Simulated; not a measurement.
# The substitutional impurity La_Ga in GaN (F-43m) at charge 0

Aim: the structure, spin and electronic states of La_Ga in GaN (F-43m) with charge 0. The model is a cell of 54 host atoms with 1 Ga taken out and 1 La put in.

Method: plane-wave PAW DFT, r2SCAN; relaxation and single points of a defect supercell.

### 1. The starting structure

The cell holds 54 atoms: 26 Ga, 27 N and 1 La. Its edges and angles: a = 9.542 Å, b = 9.542 Å, c = 9.542 Å, α = 60.0°, β = 60.0°, γ = 60.0°. It derives from GaN (space group F-43m). Nearest the centre at fractional (0.333, 0.667, 0.667): La35 at 0.00 Å, N30 at 1.95 Å, N18 at 1.95 Å, N34 at 1.95 Å, N36 at 1.95 Å, Ga33 at 3.18 Å, Ga17 at 3.18 Å, Ga29 at 3.18 Å.

As a file:

```xyz
54
Lattice="0.0000 6.7473 6.7473 6.7473 0.0000 6.7473 6.7473 6.7473 0.0000" Properties=species:S:1:pos:R:3 pbc="T T T"
Ga    0.0000    0.0000    0.0000
N     1.1245    1.1245    1.1245
Ga    2.2491    2.2491    0.0000
N     3.3736    3.3736    1.1245
Ga    4.4982    4.4982    0.0000
N     5.6227    5.6227    1.1245
Ga    2.2491    0.0000    2.2491
N     3.3736    1.1245    3.3736
Ga    4.4982    2.2491    2.2491
N     5.6227    3.3736    3.3736
Ga    6.7473    4.4982    2.2491
N     7.8718    5.6227    3.3736
Ga    4.4982    0.0000    4.4982
N     5.6227    1.1245    5.6227
Ga    6.7473    2.2491    4.4982
N     7.8718    3.3736    5.6227
Ga    8.9964    4.4982    4.4982
N    10.1209    5.6227    5.6227
Ga    0.0000    2.2491    2.2491
N     1.1245    3.3736    3.3736
Ga    2.2491    4.4982    2.2491
N     3.3736    5.6227    3.3736
Ga    4.4982    6.7473    2.2491
N     5.6227    7.8718    3.3736
Ga    2.2491    2.2491    4.4982
N     3.3736    3.3736    5.6227
Ga    4.4982    4.4982    4.4982
N     5.6227    5.6227    5.6227
Ga    6.7473    6.7473    4.4982
N     7.8718    7.8718    5.6227
Ga    4.4982    2.2491    6.7473
N     5.6227    3.3736    7.8718
Ga    6.7473    4.4982    6.7473
N     7.8718    5.6227    7.8718
La    8.9964    6.7473    6.7473
N    10.1209    7.8718    7.8718
Ga    0.0000    4.4982    4.4982
N     1.1245    5.6227    5.6227
Ga    2.2491    6.7473    4.4982
N     3.3736    7.8718    5.6227
Ga    4.4982    8.9964    4.4982
N     5.6227   10.1209    5.6227
Ga    2.2491    4.4982    6.7473
N     3.3736    5.6227    7.8718
Ga    4.4982    6.7473    6.7473
N     5.6227    7.8718    7.8718
Ga    6.7473    8.9964    6.7473
N     7.8718   10.1209    7.8718
Ga    4.4982    4.4982    8.9964
N     5.6227    5.6227   10.1209
Ga    6.7473    6.7473    8.9964
N     7.8718    7.8718   10.1209
Ga    8.9964    8.9964    8.9964
N    10.1209   10.1209   10.1209
```

Known beforehand: the electronic dielectric constant, 6.00, and the static one, 10.56, computed on the host (DFPT, PBEsol, on the r2SCAN cell), and a cell off the functional's own equilibrium shifts the ionic part.

The cell's shortest repeat is 9.5 Å.

### 2. Relaxation, r2SCAN

Each atom starts 0.05 Å or so off its site in a random direction: a symmetric start keeps its symmetry, and would miss off-centre moves and Jahn–Teller distortions. Forces are taken on a 2×2×2 shifted mesh.

The input, q0.relax/input.yaml:

```yaml
crystal:
  lattice:
    - [0.0, 6.74729083, 6.74729083]
    - [6.74729083, 0.0, 6.74729083]
    - [6.74729083, 6.74729083, 0.0]
  atoms:
    - { symbol: Ga, position: [0.0, 0.0, 0.0] }
    - { symbol: "N", position: [0.08333333, 0.08333333, 0.08333333] }
    - { symbol: Ga, position: [0.0, 0.0, 0.33333333] }
    - { symbol: "N", position: [0.08333333, 0.08333333, 0.41666667] }
    - { symbol: Ga, position: [0.0, 0.0, 0.66666667] }
    - { symbol: "N", position: [0.08333333, 0.08333333, 0.75] }
    - { symbol: Ga, position: [0.0, 0.33333333, 0.0] }
    - { symbol: "N", position: [0.08333333, 0.41666667, 0.08333333] }
    - { symbol: Ga, position: [0.0, 0.33333333, 0.33333333] }
    - { symbol: "N", position: [0.08333333, 0.41666667, 0.41666667] }
    - { symbol: Ga, position: [0.0, 0.33333333, 0.66666667] }
    - { symbol: "N", position: [0.08333333, 0.41666667, 0.75] }
    - { symbol: Ga, position: [0.0, 0.66666667, 0.0] }
    - { symbol: "N", position: [0.08333333, 0.75, 0.08333333] }
    - { symbol: Ga, position: [0.0, 0.66666667, 0.33333333] }
    - { symbol: "N", position: [0.08333333, 0.75, 0.41666667] }
    - { symbol: Ga, position: [0.0, 0.66666667, 0.66666667] }
    - { symbol: "N", position: [0.08333333, 0.75, 0.75] }
    - { symbol: Ga, position: [0.33333333, 0.0, 0.0] }
    - { symbol: "N", position: [0.41666667, 0.08333333, 0.08333333] }
    - { symbol: Ga, position: [0.33333333, 0.0, 0.33333333] }
    - { symbol: "N", position: [0.41666667, 0.08333333, 0.41666667] }
    - { symbol: Ga, position: [0.33333333, 0.0, 0.66666667] }
    - { symbol: "N", position: [0.41666667, 0.08333333, 0.75] }
    - { symbol: Ga, position: [0.33333333, 0.33333333, 0.0] }
    - { symbol: "N", position: [0.41666667, 0.41666667, 0.08333333] }
    - { symbol: Ga, position: [0.33333333, 0.33333333, 0.33333333] }
    - { symbol: "N", position: [0.41666667, 0.41666667, 0.41666667] }
    - { symbol: Ga, position: [0.33333333, 0.33333333, 0.66666667] }
    - { symbol: "N", position: [0.41666667, 0.41666667, 0.75] }
    - { symbol: Ga, position: [0.33333333, 0.66666667, 0.0] }
    - { symbol: "N", position: [0.41666667, 0.75, 0.08333333] }
    - { symbol: Ga, position: [0.33333333, 0.66666667, 0.33333333] }
    - { symbol: "N", position: [0.41666667, 0.75, 0.41666667] }
    - { symbol: La, position: [0.33333333, 0.66666667, 0.66666667] }
    - { symbol: "N", position: [0.41666667, 0.75, 0.75] }
    - { symbol: Ga, position: [0.66666667, 0.0, 0.0] }
    - { symbol: "N", position: [0.75, 0.08333333, 0.08333333] }
    - { symbol: Ga, position: [0.66666667, 0.0, 0.33333333] }
    - { symbol: "N", position: [0.75, 0.08333333, 0.41666667] }
    - { symbol: Ga, position: [0.66666667, 0.0, 0.66666667] }
    - { symbol: "N", position: [0.75, 0.08333333, 0.75] }
    - { symbol: Ga, position: [0.66666667, 0.33333333, 0.0] }
    - { symbol: "N", position: [0.75, 0.41666667, 0.08333333] }
    - { symbol: Ga, position: [0.66666667, 0.33333333, 0.33333333] }
    - { symbol: "N", position: [0.75, 0.41666667, 0.41666667] }
    - { symbol: Ga, position: [0.66666667, 0.33333333, 0.66666667] }
    - { symbol: "N", position: [0.75, 0.41666667, 0.75] }
    - { symbol: Ga, position: [0.66666667, 0.66666667, 0.0] }
    - { symbol: "N", position: [0.75, 0.75, 0.08333333] }
    - { symbol: Ga, position: [0.66666667, 0.66666667, 0.33333333] }
    - { symbol: "N", position: [0.75, 0.75, 0.41666667] }
    - { symbol: Ga, position: [0.66666667, 0.66666667, 0.66666667] }
    - { symbol: "N", position: [0.75, 0.75, 0.75] }
  host:
    repeats: [3, 3, 3]
    atoms:
      - { symbol: Ga, position: [0.0, 0.0, 0.0] }
      - { symbol: "N", position: [0.25, 0.25, 0.25] }
basis:
  ecutwfc: 500
  xc_grid: 2
hamiltonian:
  xc: r2scan
  pseudopotentials: { kind: paw, paw: { folder: soft_1 } }
kpoints:
  mp_grid: { grid: [2, 2, 2], shift: [0.5, 0.5, 0.5] }
scf:
  occupations: { method: fixed }
  max_iter: 100
output:
  forces: true
  charged_corrections:
    epsilon: 6.0
    static_epsilon: 10.56
    defect_position: [0.333333, 0.666667, 0.666667]
relax:
  f_tol: 0.02
  max_steps: 80
  random_displacement: { amplitude: 0.05, seed: 2885 }
checkpoint:
  write: "../q0.relax.run"
  compress: false
  write_wavefunctions: true
  write_every: 100000
```

The run is started by

```
$ dft run input.yaml --threads 4 --pin off --max-ram 7536MiB --backend cpu --events-out ev --progress --plain --runs-dir out
```

Numbers of over 12 decimals in the logs are rounded to 6 here.

What it wrote:

```text
[... repeated set-up lines and file paths are left out, and long positions are rounded to six places ...]
Engine: dft, x86_64-unknown-linux-gnu
Pseudopotentials: kind: paw
Pseudopotential: Ga, paw, valence charge 13, recommended cutoff 500 eV (meta_gga), soft_1/Ga.paw
Pseudopotential: N, paw, valence charge 5, recommended cutoff 500 eV (meta_gga), soft_1/N.paw
Pseudopotential: La, paw, valence charge 11, recommended cutoff 500 eV (meta_gga), soft_1/La.paw
Functional definition: r2SCAN
  parameter k0 = 0.174
  parameter k1 = 0.065
  parameter a1 = 4.9479
  exchange = r2scan_x(k0 = k0, k1 = k1, a1 = a1)
  correlation = r2scan_c
Crystal: 54 atoms, lattice volume = 614.353 Å³
Basis set: ecut = 500 eV, 15593 PW (Γ), exchange–correlation on 144×144×144 points (8 copies of the dense FFT grid, shifted against one another)
Bands: 296, of which v1, the nominal top of the filled ones, is band 242 counted from 1 (241 counted from 0)
Symmetry: 1 space group operations
k-points: 4 of 8 (time reversal used)
Non-local potential: Ga, projectors of the file, l = 0: 2, l = 1: 2, l = 2: 3, l = 3: 1
Non-local potential: N, projectors of the file, l = 0: 2, l = 1: 2, l = 2: 1
Non-local potential: La, projectors of the file, l = 0: 3, l = 1: 2, l = 2: 2, l = 3: 3
PAW form: soft (Blöchl's): semilocal exchange-correlation on the pseudo side does not see the compensation charge
PAW frozen core: Ga, regenerated for the run's functional (the file was generated under x = pbe(κ = 0.804, μ = 0.219515), c = pbe(β = 0.066725))
PAW frozen core: N, regenerated for the run's functional (the file was generated under x = pbe(κ = 0.804, μ = 0.219515), c = pbe(β = 0.066725))
PAW frozen core: La, regenerated for the run's functional (the file was generated under x = pbe(κ = 0.804, μ = 0.219515), c = pbe(β = 0.066725))
PAW one-centre angular grid: Ga, 590 points (default); XC on 160 Gauss nodes
PAW one-centre angular grid: N, 302 points (default); XC on 160 Gauss nodes
PAW one-centre angular grid: La, 974 points (default); XC on 160 Gauss nodes
Initial density: superposition of atomic densities (chi_scale 0.1, normalization cell, long waves kept (reshape's long-wave potential 0.10 eV rms))
Initial wavefunctions: pseudopotential atomic-orbital guess
Functional: x = r2scan, c = r2scan; τ floored in thin density (d = 2e-4 eV/Å³)
SCF iter   1: F=—  HF=-115248.775342 eV  |F-HF|=—  |Δ(HF+E_count)|=         —  Δρ=1.19e-1  dr2=9.32e1  dr2_τ=8.94e0  ethr=3.10e-3  ⟨swp⟩=4.0  Hψ=3175  notcnv=0  defer=187
preconditioner: auto → Resta (q_TF=auto, 2.622 Å⁻¹)  ε∞=4.9  [insulator: Δε(μ)=2.220 eV  Ē_g=16.718 eV  n_scr=168 (ndim 8)  ℏωp=32.9 eV  f_vac=0.000  ε∞_Penn≈4.9]
SCF iter   2: F=—  HF=-115228.195051 eV  |F-HF|=—  |Δ(HF+E_count)|=    2.06e1  Δρ=5.40e-2  dr2=1.48e1  dr2_τ=9.98e-1  ethr=3.10e-3  ⟨swp⟩=3.0  Hψ=2301  notcnv=0  defer=203
SCF iter   3: F=—  HF=-115228.279202 eV  |F-HF|=—  |Δ(HF+E_count)|=   8.42e-2  Δρ=1.75e-2  dr2=1.57e0  dr2_τ=1.12e-1  ethr=3.05e-3  ⟨swp⟩=2.5  Hψ=1722  notcnv=0  defer=201
SCF iter   4: F=—  HF=-115228.256975 eV  |F-HF|=—  |Δ(HF+E_count)|=   2.22e-2  Δρ=5.14e-3  dr2=1.46e-1  dr2_τ=2.41e-2  ethr=3.23e-4  ⟨swp⟩=2.2  Hψ=1726  notcnv=0  defer=200
SCF iter   5: F=—  HF=-115228.265242 eV  |F-HF|=—  |Δ(HF+E_count)|=   8.27e-3  Δρ=2.49e-3  dr2=2.58e-2  dr2_τ=2.73e-3  ethr=3.02e-5  ⟨swp⟩=3.0  Hψ=1968  notcnv=0  defer=208
SCF iter   6: F=—  HF=-115228.269569 eV  |F-HF|=—  |Δ(HF+E_count)|=   4.33e-3  Δρ=5.85e-4  dr2=2.54e-3  dr2_τ=1.27e-4  ethr=5.33e-6  ⟨swp⟩=2.0  Hψ=1957  notcnv=0  defer=208
SCF iter   7: F=—  HF=-115228.269187 eV  |F-HF|=—  |Δ(HF+E_count)|=   3.82e-4  Δρ=2.63e-4  dr2=3.02e-4  dr2_τ=3.45e-5  ethr=5.26e-7  ⟨swp⟩=2.0  Hψ=2160  notcnv=0  defer=208
SCF iter   8: F=—  HF=-115228.269121 eV  |F-HF|=—  |Δ(HF+E_count)|=   6.55e-5  Δρ=6.71e-5  dr2=2.07e-5  dr2_τ=1.67e-6  ethr=6.25e-8  ⟨swp⟩=2.0  Hψ=1949  notcnv=0  defer=208
SCF iter   9: F=-115228.269146 eV  HF=-115228.269147 eV  |F-HF|=9.49e-7  |Δ(HF+E_count)|=   2.52e-5  Δρ=2.50e-5  dr2=3.67e-6  dr2_τ=3.75e-7  ethr=2.07e-9  ⟨swp⟩=4.0  Hψ=4104  notcnv=0
SCF 1 converged in 9 iterations: F = -115228.269146 eV  dr2 = 3.67e-6
  greatest PAW one-centre occupation: 0.994 electrons in one spin orbital (limit 2), on the Ga atom at site 42 (counted from 0), in its partial waves of l = 2
relax step   1: F+E_penalty+E_count = -115228.26914571 eV  Δ(F+E_penalty+E_count) = +0.000e0 eV  max|allowed force component| = 6.460e0 eV/Å  Δτ_max = 0.0000 Å  (9 SCF iters, dr2 threshold 1.00e-5 eV, accepted)
[... the SCF cycles and remarks between the steps are left out from here to the last step ...]
relax step   2: F+E_penalty+E_count = -115233.99987706 eV  Δ(F+E_penalty+E_count) = -5.731e0 eV  max|allowed force component| = 2.490e0 eV/Å  Δτ_max = 0.1949 Å  (6 SCF iters, dr2 threshold 1.00e-4 eV, accepted)
relax step   3: F+E_penalty+E_count = -115235.42084886 eV  Δ(F+E_penalty+E_count) = -1.421e0 eV  max|allowed force component| = 2.159e-1 eV/Å  Δτ_max = 0.1777 Å  (6 SCF iters, dr2 threshold 1.00e-4 eV, accepted)
relax step   4: F+E_penalty+E_count = -115235.43511085 eV  Δ(F+E_penalty+E_count) = -1.426e-2 eV  max|allowed force component| = 1.702e-2 eV/Å  Δτ_max = 0.0164 Å  (6 SCF iters, dr2 threshold 2.91e-6 eV, accepted)
iter 1 solved again at ethr=1.36e-10 eV; its pass at ethr=3.10e-3 eV (dr2=6.58e-7 eV) is discarded
SCF iter   1: F=—  HF=-115235.435111 eV  |F-HF|=—  |Δ(HF+E_count)|=         —  Δρ=1.09e-5  dr2=6.59e-7  dr2_τ=6.41e-8  ethr=1.36e-10  ⟨swp⟩=1.0  Hψ=2996  notcnv=0  defer=189
SCF iter   2: F=—  HF=-115235.435111 eV  |F-HF|=—  |Δ(HF+E_count)|=   9.33e-8  Δρ=5.19e-6  dr2=1.61e-7  dr2_τ=1.01e-8  ethr=1.36e-10  ⟨swp⟩=2.0  Hψ=1957  notcnv=0  defer=189
SCF iter   3: F=-115235.435111 eV  HF=-115235.435111 eV  |F-HF|=3.82e-8  |Δ(HF+E_count)|=   6.83e-8  Δρ=3.44e-6  dr2=7.20e-8  dr2_τ=1.51e-9  ethr=2.07e-11  ⟨swp⟩=3.0  Hψ=3136  notcnv=0
SCF 5 converged in 3 iterations: F = -115235.435111 eV  dr2 = 7.20e-8
relax step   5: F+E_penalty+E_count = -115235.43511138 eV  Δ(F+E_penalty+E_count) = -5.287e-7 eV  max|allowed force component| = 1.696e-2 eV/Å  Δτ_max = 0.0000 Å  (3 SCF iters, accepted)
NSCF: frozen V_eff on 4 k-points
the band table was solved once a step of the walk had ended and its energy, with any forces and stress, was formed, with the checks that follow a solve (4656 applications of the Hamiltonian). They found nothing against the state; [...]
iter 1 solved again at ethr=1.49e-11 eV; its pass at ethr=3.10e-3 eV (dr2=7.20e-8 eV) is discarded
SCF iter   1: F=—  HF=-115235.435111 eV  |F-HF|=—  |Δ(HF+E_count)|=         —  Δρ=3.44e-6  dr2=7.19e-8  dr2_τ=1.51e-9  ethr=1.49e-11  ⟨swp⟩=1.0  Hψ=3296  notcnv=0
SCF iter   2: F=-115235.435111 eV  HF=-115235.435111 eV  |F-HF|=1.66e-8  |Δ(HF+E_count)|=   2.88e-8  Δρ=2.35e-6  dr2=3.40e-8  dr2_τ=6.77e-10  ethr=1.49e-11  ⟨swp⟩=3.0  Hψ=3135  notcnv=0
SCF 6 converged in 2 iterations: F = -115235.435111 eV  dr2 = 3.40e-8
NSCF: frozen V_eff on 4 k-points
the band table was solved once a step of the walk had ended and its energy, with any forces and stress, was formed, with the checks that follow a solve (3454 applications of the Hamiltonian). They found nothing against the state; [...]
SCF converged after 2 iterations
Free energy (F): -115235.435111 eV
Harris-Foulkes:  -115235.435111 eV  (|F-HF|=1.66e-8)
Internal energy: -115235.435111 eV  (E = F + TS)
E sigma→0 (E₀):  -115235.435111 eV
Fermi energy:    10.042630 eV
--- Per-component energies (eV) ---
  E_band       = -229.502956
  E_kinetic    = 6602.816629
  E_local      = -37354.694304  (includes V_loc(G=0)·N_el)
  E_nonlocal   = -1257.285850
  E_hartree    = 23657.365283
  E_xc         = -3218.430691
  E_vxc        = -3899.008759  (∫ρ·V_xc dr)
  E_paw        = -61246.000931  (= ΣΔE_a)
  E_vpaw       = -11848.309402  (= ΣTr[D̂ρ^β])
  E_aug_tail   = 0.000460  (compensation charges beyond the density's cutoff)
  E_vtau       = 212.248467  (kinetic-family band-sum trace: ∫τ·v_τ [+ j·A + Jᵃ·Aᵃ] dr)
  E_ewald      = -42401.495980
  E_core_change = -17.709725  (= ΣΔE_core)
  E_smearing   = -0.000000  (= −TS)
  E_closure    = -0.000000  (closes the sum)
  Σ components = -115235.435111   (vs F -115235.435111, Δ=0.00e0)
--- Forces (eV/Å), atoms counted from 1 ---
  atom   1  Ga    -0.00126360     0.00122096    -0.00219518
  atom   2  N      0.00104371     0.00046208     0.00025646
  [... 14 atoms left out ...]
  atom  17  Ga    -0.00098687    -0.00083399     0.00338205
  atom  18  N     -0.01539818     0.01437187     0.01499365
  [... 6 atoms left out ...]
  atom  25  Ga    -0.00006671     0.00057161    -0.00056814
  [... 3 atoms left out ...]
  atom  29  Ga    -0.00004530    -0.00374792    -0.00014659
  atom  30  N      0.01304716    -0.01593354     0.01475849
  [... 2 atoms left out ...]
  atom  33  Ga     0.00160432     0.00079911    -0.00007542
  atom  34  N      0.01516757     0.01468518    -0.01695174
  atom  35  La     0.00284405    -0.00362723     0.00245126
  atom  36  N     -0.01246022    -0.01444049    -0.01529806
  [... 10 atoms left out ...]
  atom  47  Ga     0.00149438    -0.00208108     0.00322261
  [... 7 atoms left out ...]
  max |Σ_I F_I| component: 6.19e-3 eV/Å
--- Band table (eV) ---
  k-point 0: bands = ["-20.7369", "-6.9382", "-6.7368", "-6.7353", [... 288 left out ...] "18.5917", "18.7640", "18.7643", "18.8615"]
  k-point 1: bands = ["-20.7369", "-6.9077", "-6.7941", "-6.7577", [... 288 left out ...] "18.4950", "18.5092", "18.6509", "18.7250"]
  [... further k-points left out ...]
--- Relaxed structure (5 steps of the walk, 5 accepted, 0 SCFs on fresh bases) ---
  F+E_penalty+E_count = -115235.43511138 eV   max|allowed force component| = 1.696e-2 eV/Å
  atoms:
    - { symbol: Ga, position: [-0.000571, 0.000556, -0.000337] }
    - { symbol: N, position: [0.083037, 0.083823, 0.082975] }
    [... 14 atoms left out ...]
    - { symbol: Ga, position: [-0.007517, 0.668336, 0.667540] }
    - { symbol: N, position: [0.043256, 0.763734, 0.762916] }
    [... 6 atoms left out ...]
    - { symbol: Ga, position: [0.333778, 0.327029, 0.004506] }
    [... 3 atoms left out ...]
    - { symbol: Ga, position: [0.333799, 0.327050, 0.667532] }
    - { symbol: N, position: [0.429197, 0.377758, 0.762955] }
    [... 2 atoms left out ...]
    - { symbol: Ga, position: [0.333797, 0.668406, 0.326177] }
    - { symbol: N, position: [0.429229, 0.763827, 0.376867] }
    - { symbol: La, position: [0.332848, 0.667312, 0.666453] }
    - { symbol: N, position: [0.429309, 0.763892, 0.762977] }
    [... 10 atoms left out ...]
    - { symbol: Ga, position: [0.670770, 0.326958, 0.667562] }
    [... 7 atoms left out ...]
```

The job ended after 3 min (4 threads of AMD EPYC 9R14 (Zen 4), shared host; peak memory 5.3 GiB; 11 min of CPU time).

Relaxation path:

| step | energy less that of the first step (eV) | largest force component (eV/Å) |
| --- | --- | --- |
| 1 | 0.0000 | 6.4597 |
| 2 | -5.7307 | 2.4896 |
| 3 | -7.1517 | 0.2159 |
| 4 | -7.1660 | 0.0170 |
| 5 | -7.1660 | 0.0170 |

The atoms that moved most (Å, from the sites as typed, ahead of the random displacement, the mean shift of all atoms taken out):

| atom | dx | dy | dz | length |
| --- | --- | --- | --- | --- |
| N36 | 0.179 | 0.179 | 0.179 | 0.310 |
| N34 | -0.178 | -0.178 | 0.178 | 0.308 |
| N30 | -0.178 | 0.178 | -0.178 | 0.308 |
| N18 | 0.177 | -0.177 | -0.178 | 0.307 |
| Ga53 | 0.015 | 0.040 | 0.040 | 0.059 |
| Ga23 | 0.040 | 0.015 | 0.040 | 0.058 |
| Ga31 | 0.040 | 0.040 | 0.015 | 0.058 |
| Ga21 | -0.015 | -0.040 | 0.039 | 0.058 |

The largest force component ends at 0.0170 eV/Å, within the tolerance of 0.02 eV/Å. The energy fell by 7.17 eV, counted from the randomly displaced start.

Neighbours of La35 at the end:

| atom | distance (Å) |
| --- | --- |
| N30 | 2.256 |
| N36 | 2.256 |
| N34 | 2.256 |
| N18 | 2.256 |
| Ga53 | 3.236 |
| Ga31 | 3.236 |
| Ga47 | 3.236 |
| Ga23 | 3.236 |
| Ga51 | 3.236 |
| Ga25 | 3.236 |
| Ga21 | 3.237 |
| Ga13 | 3.237 |
| Ga5 | 3.237 |
| Ga29 | 3.237 |
| Ga33 | 3.237 |
| Ga17 | 3.238 |

(Continued in part 2 of 2.)

[Logs are printed without paths, hosts, clocks, repeated set-up lines and the standing remarks that a program may print on its own settings, such as how far it seeks lower states.]

[Hosts, paths, dates, database ids (printed as entryN), source tags and the programs' standing remarks are cut or masked in the printed files.]

[A defect's name tells the site on which it was built; relaxed atoms can leave that site.]

[For some hosts the program warned that the k-mesh of the response run may be too coarse for force constants and the static dielectric constant; such warnings are not shown here.]
